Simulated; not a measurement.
## Os (P6_3/mmc, 2 atoms in the cell): energy less the reference against strain, fitted and tested on a withheld row

System: Os (P6_3/mmc, 2 atoms in the cell), 2 Os in the cell. From the study “Os (P6_3/mmc, 2 atoms in the cell) under biaxial strain in the (0001) plane, that of a and b”.

Method: DFT PBEsol, scalar-relativistic, plane waves, PAW; PAW set soft_1. Settings shared by all rows: cutoff 420 eV. Spin-orbit coupling is left out, which can matter for the heavy elements here. The PAW files were made for PBE; the program adapts parts of them to the functional of the run, but their partial waves stay those of PBE, an approximation that was not tested in this session. Only the zone centre was solved, so an instability at another wavevector cannot show here.

Stress is positive in compression; energies are extrapolated to zero smearing, and E0 is that at rest; the edges not held and the atoms are relaxed in each cell; all runs use 18×18×12 k points and Methfessel-Paxton smearing of 0.2 eV.

Results; the value marked ? is withheld:

```tsv
strain (%)	energy less the reference (meV/atom)
-4	?
-3	80.3
-2	34.1
-1	8.1
0	0.0
1	7.5
2	28.5
3	61.7
4	105.8
```

Choose a law, fit it, and give the withheld energy less the reference (strain = -4 %).

**Law.** Counted from rest, the energy starts with the square of the strain, and a cubic term holds the first anharmonic part. In symbols, E = c2 x² + c3 x³, x in %, with energy less the reference in meV/atom.

**Fit.** Least squares on 7 rows gives c2 = 7.9081 and c3 = -0.32975.

```tsv
strain (%)	computed	fit	computed − fit
-3	80.3	80.08	0.22
-2	34.1	34.27	-0.17
-1	8.1	8.24	-0.14
1	7.5	7.58	-0.08
2	28.5	28.99	-0.49
3	61.7	62.27	-0.57
4	105.8	105.43	0.37
```

The cubic term is negative, so stretching costs less than compression of the same size.

**Prediction.** At strain = -4 % the law predicts 147.63 meV/atom. The computed value is 148.4 meV/atom, 0.77 above the prediction. The row lies beyond the fitted rows, so this is an extrapolation. The miss is 2.2 times the rms residual of the fit, 0.34.

Measured cost of this study's runs, whether or not they are used above (PBEsol, Os, 2 atoms, cutoff 420 eV), all on 4 threads of Arm Neoverse V2, shared host:

| run | k-mesh | runs | wall time |
| --- | --- | --- | --- |
| cell relaxation | 18×18×10 | 1 | 6.8 s |
| cell relaxation | 18×18×12 | 9 | 5.7 to 8 s each |
| DFPT phonons | 18×18×12 | 9 | 18 to 21 s each |

[Logs are printed without paths, hosts, clocks, repeated set-up lines and the standing remarks that a program may print on its own settings, such as how far it seeks lower states.]

[Hosts, paths, dates, database ids (printed as entryN), source tags and the programs' standing remarks are cut or masked in the printed files.]
